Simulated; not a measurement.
# V_O in SiO2 (P3_221), charge +2, part 2 of 2

How does the lattice of SiO2 (P3_221) respond to V_O at charge +2, and which states lie at the filling edge? The model is a cell of 72 host atoms with 1 O taken out.

Plane-wave PAW DFT, PBEsol; relaxation and single points of a defect supercell at fixed charge in a uniform background.

So far. Step 2 (Relaxing the atoms, PBEsol): Among the atoms that came to bonding distance: Si20–O23 1.82 Å (from 3.64).

## Step 3: Levels and charges at this geometry

Level of this step: plane-wave PAW DFT, PBEsol; single point of a charged defect supercell on the structure relaxed with PBEsol; PAW set soft_1.

Defect states can disperse in a cell of this size, so the energy is taken again at a 2×2×2 shifted mesh, on the relaxed structure. This run also reports how far each state near the gap is spread.

The sampling is now a 2×2×2 shifted mesh.

File qp2.point/input.yaml:

```yaml
crystal:
  checkpoint: "../qp2.relax.run"
  host: checkpoint
total_charge: 2
basis:
  ecutwfc: 420
  xc_grid: 2
hamiltonian:
  xc: pbesol
  pseudopotentials: { kind: paw, paw: { folder: soft_1 }, xc_functional: pbe }
kpoints:
  mp_grid: { grid: [2, 2, 2], shift: [0.5, 0.5, 0.5] }
scf:
  occupations: { method: fermi_dirac, width: 0.01 }
  max_iter: 100
output:
  forces: true
  eigenvalues: true
  charged_corrections:
    epsilon: [2.49, 2.49, 2.52]
    static_epsilon: [4.63, 4.63, 4.85]
    defect_position: [0.293754, 0.427321, 0.440657]
  eigenstates: { localisation: true }
  populations: true
  band_densities: [{ bands: [v1, v1] }, { bands: [c1, c1] }]
  write_density: true
  write_potential: true
  volumetric_format: npy
checkpoint:
  read: "../qp2.relax.run"
  write: "../qp2.point.run"
  compress: false
  write_wavefunctions: false
  write_every: 100000
```

Run with:

```console
> dft run input.yaml --threads 4 --pin off --max-ram 7536MiB --backend cpu --events-out ev --progress --plain --runs-dir out
```

Numbers of over 12 decimals in the logs are rounded to 6 here.

The log of the run:

```text
[...]
crystal.checkpoint: the structure is that of <dir>, a `relax` run, at its step 13: its result, under pbesol at a charge of 2 e; 71 atoms read, 0 with a starting moment; crystal.structure_sha256 for this input is
[...]
Crystal: 71 atoms, lattice volume = 923.038 Å³
Basis set: ecut = 420 eV, 18049 PW (Γ), exchange–correlation on 144×144×150 points (8 copies of the dense FFT grid, shifted against one another)
Bands: 259, of which v1, the nominal top of the filled ones, is band 188 counted from 1 (187 counted from 0)
Symmetry: 1 space group operations
[...]
k-points: 4 of 8 (time reversal used)
[...]
Stability of the state it starts from, as read at its close in the unpolarized treatment: not read negative (Ritz values of 1 − χ₀K, real part plus size of imaginary part, from 1.0 to 1.3, by its mixing steps under no symmetry)
[...]
iter 1 solved again at ethr=4.80e-7 eV; its pass at ethr=3.10e-3 eV (dr2=1.81e-3 eV) is discarded
[...]
SCF iter   4: F=-41363.898732 eV  HF=-41363.898732 eV  |F-HF|=3.12e-8  |Δ(HF+E_count)|=   2.02e-7  Δρ=2.29e-6  dr2=5.59e-8  ethr=2.66e-11  ⟨swp⟩=11.5  Hψ=8785  notcnv=0
SCF 1 converged in 4 iterations: F = -41363.898732 eV  dr2 = 5.59e-8
[...]
SCF converged after 4 iterations
Free energy (F): -41363.898732 eV
[...]
Internal energy: -41363.898732 eV  (E = F + TS)
E sigma→0 (E₀):  -41363.898732 eV
Fermi energy:    4.594018 eV
[...]
--- Forces (eV/Å), atoms counted from 1 ---
  atom   1  Si    -0.00003492    -0.00002085    -0.00137965
  atom   2  Si     0.00099857     0.00147834    -0.00075624
  [... 1 atom left out ...]
  atom   4  O     -0.00860730     0.00726746    -0.00159942
  [... 1 atom left out ...]
  atom   6  O     -0.00170322     0.00098020     0.00489207
  [... 3 atoms left out ...]
  atom  10  Si    -0.00008272    -0.00117592    -0.00240052
  [... 3 atoms left out ...]
  atom  14  O     -0.00612257    -0.00154993     0.00041418
  [... 1 atom left out ...]
  atom  16  O      0.00217698     0.00133318     0.00067369
  [... 3 atoms left out ...]
  atom  20  Si     0.00042004    -0.00533194    -0.00133659
  [... 3 atoms left out ...]
  atom  24  O     -0.00292657     0.00349203     0.00503852
  [... 1 atom left out ...]
  atom  26  O      0.00542188    -0.00094696    -0.00051385
  [... 7 atoms left out ...]
  atom  34  O      0.00126245     0.00143431     0.00120284
  atom  35  O      0.00638772    -0.00255263     0.00093902
  [... 36 atoms left out ...]
  max |Σ_I F_I| component: 1.60e-4 eV/Å
[...]
F Makov-Payne    = n/a  (the rows are of the electrons' constant alone; dft place-levels tells what screens the charge)
[...]
--- Band table (eV) ---
[...]
[... further k-points left out ...]
--- Löwdin populations: 71 sites ---
  site symbol       q [e]
     0     Si      2.2837
     1     Si      2.2839
  [... 1 atom left out ...]
     3      O      6.7153
  [... 1 atom left out ...]
     5      O      6.6707
  [... 3 atoms left out ...]
     9     Si      2.2141
  [... 3 atoms left out ...]
    13      O      6.6879
  [... 1 atom left out ...]
    15      O      6.6868
  [... 3 atoms left out ...]
    19     Si      2.2967
  [... 3 atoms left out ...]
    23      O      6.7256
  [... 1 atom left out ...]
    25      O      6.7143
  [... 7 atoms left out ...]
    33      O      6.7276
    34      O      6.7361
  [... 36 atoms left out ...]
  spilling = 0.013837 (of n_electrons = 376.000000)
--- Band densities, each state counted as filled ---
  window                                       electrons  max residual (eV)  cut levels
  bands: [v1, v1]                               2.000000             2.5e-9           0
  bands: [c1, c1]                               2.000000             9.9e-5           0
```

It took 76 s on 4 threads of Arm Neoverse V1, shared host; peak memory 4.2 GiB.

In the SCF lines HF is the Harris–Foulkes energy and dr2 the Hartree energy of the density residual, in eV; the loop may stop once dr2 is under the threshold and the program's other checks hold. Hψ counts applications of the Hamiltonian.

Under PBEsol at a 2×2×2 shifted mesh the largest force component on this structure is 0.01 eV/Å.

From eigenstates.tsv, first k-point; energies on the run's zero. The participation number counts the atoms that a state is spread over, of 71; bands count from 0.

| spin | band | energy (eV) | occupation | participation | largest share on | share |
| --- | --- | --- | --- | --- | --- | --- |
| both | 182 | 2.039 | 2.00 | 25.0 | O35 | 0.10 |
| both | 183 | 2.077 | 2.00 | 29.5 | O5 | 0.06 |
| both | 184 | 2.140 | 2.00 | 28.3 | O51 | 0.07 |
| both | 185 | 2.186 | 2.00 | 25.3 | O68 | 0.10 |
| both | 186 | 2.236 | 2.00 | 24.6 | O58 | 0.08 |
| both | 187 | 2.246 | 2.00 | 20.2 | O49 | 0.11 |
| both | 188 | 6.977 | 0.00 | 4.6 | Si10 | 0.42 |
| both | 189 | 7.674 | 0.00 | 3.5 | Si10 | 0.50 |
| both | 190 | 8.344 | 0.00 | 22.3 | O23 | 0.12 |
| both | 191 | 9.170 | 0.00 | 57.5 | O23 | 0.03 |
| both | 192 | 9.526 | 0.00 | 51.8 | O15 | 0.04 |

Under PBEsol at the first k-point of a 2×2×2 shifted mesh, the highest filled state is spread over 20 of 71 atoms, and the lowest empty one, 4.73 eV above it, is spread over 5 of 71 atoms.

Valence electrons by atom (Löwdin), nearest atoms first, with the excess over far atoms of the same element, which can also hold differences between inequivalent host sites (the log counts sites from 0):

| atom | distance from the centre (Å) | electrons | excess |
| --- | --- | --- | --- |
| Si10 | 2.25 | 2.214 | -0.073 |
| O6 | 2.56 | 6.671 | -0.058 |
| O14 | 2.69 | 6.688 | -0.041 |
| O16 | 2.84 | 6.687 | -0.042 |
| O26 | 2.91 | 6.714 | -0.015 |
| O4 | 2.96 | 6.715 | -0.014 |
| Si20 | 3.00 | 2.297 | 0.010 |
| O24 | 3.01 | 6.726 | -0.003 |

Smooth density of the highest filled band in the bc plane at fractional x = 0.294, through the centre, with atoms of Si and O within 0.45 Å of it.

Ten steps, logarithmic in the rise over the least value, from '_' (0.00 × 1e-2 Å⁻³) to '@' (1.49 × 1e-2 Å⁻³), each cell a mean:
```
::______......____..==%%@@**::__________________..**%%**
..__..::====::..__..==%%@@++..____..::......____..--++--
__..::--====--..__..==**++::______..::::....______..____
....::::----::______::--::..____..____..________________
__....____..______________....----::..__________________
==--..__________________....::****++::______________::--
**++::__________________..--**@@@@##==..__________..--++
==--::__________________..--##@@%%**--..____________::--
....______________________::==++++--..__........______..
____________________________..::....__..::----::..______
____________________________________::::--------..______
__________________________________..::----::::::__..::::
..__________________________________........____..--**++
::____________________________________....______..::++++
..________..________________________::----::________..::
__....______________________________::----::____________
..--==--..______________________..........______________
::++**==::____________________..::--::__________________
--++++==::____....________..::--::::..______________....
::----::..__....::....____..--++==::__________________..
____________....::::..____..::----..____________________
__________............________....______________________
..______..::................____________________....::::
::______..::........::====--..__________________..==**==
```
Columns run along b (9.9 Å), rows up along c (10.9 Å). Atoms in or near the plane, at fractional coordinates: Si at (0.27, 0.00), Si at (0.01, 0.33), Si at (0.20, 0.52), O at (0.43, 0.93), Si at (0.76, 0.00), O at (0.95, 0.45), Si at (0.78, 0.50), O at (0.91, 0.96).

Smooth density of the lowest empty band in the bc plane at fractional x = 0.294, through the centre, with atoms of Si and O within 0.45 Å of it.

Ten steps, logarithmic in the rise over the least value, from '_' (0.00 Å⁻³) to '@' (0.14 Å⁻³), each cell a mean:
```
__________________________________________________....__
______________________....________________________....__
________________________________________________________
....__________________________________________________..
________________________________________________________
::--..__........________________________________________
----....::::::........______....______________________..
....--==++==--::::......______..________________________
--++**####++==--------::::..________________________..::
==**##%%%%##====++++++==--::..______________________..::
==**%%@@@@##::**%%%%**++==--::..______________________..
::++%%@@@@##**@@@@@@##**==--::....____________..__..==++
**--**####++**%%@@%%##**==--::....________..::----::##@@
++..::::------**####**++==--::..__________..--======++##
______..--==..--==++====--::....____________..------::..
....::::::::::--------::::....________________::::--::::
____::====------::::::......__________________....::::::
____..::----::::......__________________________......__
__..__....::......______________________________________
________________________________________________________
________________________________________________________
________________________________________________________
________________________________________________________
________________________________________________________
```
Columns run along b (9.9 Å), rows up along c (10.9 Å). Atoms in or near the plane, at fractional coordinates: Si at (0.27, 0.00), Si at (0.01, 0.33), Si at (0.20, 0.52), O at (0.43, 0.93), Si at (0.76, 0.00), O at (0.95, 0.45), Si at (0.78, 0.50), O at (0.91, 0.96).

Electrostatic potential energy in the bc plane at fractional x = 0.294, through the centre, with atoms of Si and O within 0.45 Å of it. With pseudopotentials it is smooth inside the atoms' cores, unlike the true potential.

Ten even steps from '_' (-32 eV) to '@' (10 eV), each cell a mean:
```
%%@@@@@@%%**........--__..==@@@@@@@@%%++....__::--____::
####%%%%%%##**====**::____..##%%%%%%####++====****::..==
----**%%%%%%%%%%%%%%##--::------**####%%%%%%%%%%%%%%##++
....==##%%@@@@@@@@@@@@%%**::____::##%%@@@@@@@@@@@@%%##==
----**%%@@@@@@@@@@@@@@%%##--....==##@@@@@@@@@@@@@@@@%%++
--==##%%@@@@@@@@@@@@@@@@%%##==--**%%@@@@@@@@@@@@@@@@%%##
++++%%@@@@@@@@@@@@@@@@@@@@%%--..==%%@@@@@@@@@@@@@@@@@@%%
@@@@@@@@@@@@@@@@@@@@@@@@@@@@##++##@@@@@@@@@@@@@@@@@@@@@@
@@@@@@@@%%%%%%%%@@@@@@@@@@@@@@@@@@@@@@@@@@@@@@@@@@@@@@@@
@@@@@@%%##**++**##%%@@@@@@@@@@@@@@@@@@@@%%%%####%%@@@@@@
@@@@%%##++..____==##%%@@@@@@@@@@@@@@@@%%**::..::**%%@@@@
%%@@%%##==______--##%%@@@@@@@@@@@@@@@@##--__..__--**++**
==%%%%%%**--::--**##%%@@@@@@@@@@@@@@@@##==______--..____
--##%%%%%%######%%%%@@@@@@@@@@@@@@@@@@%%##++==++**::____
----++######%%@@@@@@@@@@@@@@@@@@@@@@@@%%%%%%%%%%%%##++==
____..++%%%%@@@@@@@@@@@@@@@@@@@@@@%%%%%%%%@@@@@@@@%%##--
____..**%%@@@@@@@@@@@@@@@@@@@@%%######%%%%@@@@@@@@%%##--
====**##@@@@@@@@@@@@@@@@@@@@@@##++==++##%%@@@@@@@@@@%%##
####%%@@@@@@@@@@@@@@@@@@@@@@%%==::--**##%%@@@@@@@@@@@@%%
@@@@@@@@@@@@@@@@@@@@@@@@@@@@@@##++**##%%%%@@@@@@@@@@@@@@
@@@@@@@@@@@@@@@@@@@@@@@@@@@@@@@@@@%%%%%%%%%%%%@@@@@@@@@@
@@@@@@@@@@%%%%####%%%%@@@@@@@@@@@@@@%%%%##****##%%@@@@@@
@@@@@@@@@@##==....--##%%@@@@@@@@@@@@%%**::....--##%%@@@@
@@@@@@@@%%++..----__++##%%@@@@@@@@@@%%==__--::__++====##
```
Columns run along b (9.9 Å; values clipped at the 3rd and 97th percentile), rows up along c (10.9 Å). Atoms in or near the plane, at fractional coordinates: Si at (0.27, 0.00), Si at (0.01, 0.33), Si at (0.20, 0.52), O at (0.43, 0.93), Si at (0.76, 0.00), O at (0.95, 0.45), Si at (0.78, 0.50), O at (0.91, 0.96).

From the caveats of place-levels on the PBEsol run of this state at a 2×2×2 shifted mesh, each cut to its opening words:

- charge +2: it parts from the run at its places by a charge that spreads by about 2.4 Å along one vector (1.5 Å or more is wide), by its potential at epsilon [2.49, 2.49, [...]
- charge +2: its alignment with the host at atomic sites is doubtful: a part of the defect, Si at [0.1957, 0.5814, 0.2515], stands 3.00 Å off the defect's place or the [...]
- charge +2: its alignment with the host at atomic sites is doubtful: the mean over the far sites moves by +0.1142 eV from their farther parts to their nearer, more than [...]
- charge +2: the far atoms show a dipole or second moment of the defect's charge, for which the correction takes or leaves out 0.64 eV: further moments aren't read, and the [...]

## Step 4: Outcome

```
charge                                                                 : +2
total moment                                                           : none, the run has no spin polarisation
energy gained in the first finished relaxation of this state as set up : 6.29 eV, from the randomly displaced start
largest displacement from the ideal sites                              : 1.38 Å
atoms nearest to the centre                                            : Si 2.25, O 2.56, O 2.69, O 2.84, O 2.91, O 2.96, Si 3.00, O 3.01 Å
highest filled state at the first k-point                              : spread over 20 of 71 atoms
lowest empty state at the first k-point                                : 4.73 eV above it, spread over 5 of 71 atoms
```

In words: At charge +2 the cell relaxes by 6.29 eV from its start (a figure that depends in part on that start) in its first finished relaxation; after the last one (PBEsol) atoms stand up to 1.38 Å from the ideal sites; at the first k-point the highest filled state is spread over 20 of 71 atoms and the lowest empty one lies 4.73 eV above it. place-levels (PBEsol) holds charge +2 at 0 μB, and puts (+2/+1) at 2.61 eV (no change of the lowest state) above the valence top, with a gap of 5.72 eV. The energy fell by 6.293 eV from the randomly displaced start; against the sites as typed, Si20 ends farthest off, by 1.38 Å, once the mean shift is taken out. Atoms in the farther half of the cell moved by 0.11 Å (median): the host may distort by itself, the coarse k-points may move its atoms, or the cell is too small for the defect's strain, so these moves and energies may not be those of an isolated defect. Against a neutral run at the same places, place-levels reads the difference in charge as wide (2.37 Å where it is widest against the cell, wide from 1.48 Å); the carrier so read can be that of either run. Keep in mind: PBEsol makes the gap too small and tends to spread out bound carriers.

[Logs are printed without paths, hosts, clocks, repeated set-up lines and the standing remarks that a program may print on its own settings, such as how far it seeks lower states.]

[Hosts, paths, dates, database ids (printed as entryN), source tags and the programs' standing remarks are cut or masked in the printed files.]

[A defect's name tells the site on which it was built; relaxed atoms can leave that site.]

[For some hosts the program warned that the k-mesh of the response run may be too coarse for force constants and the static dielectric constant; such warnings are not shown here.]
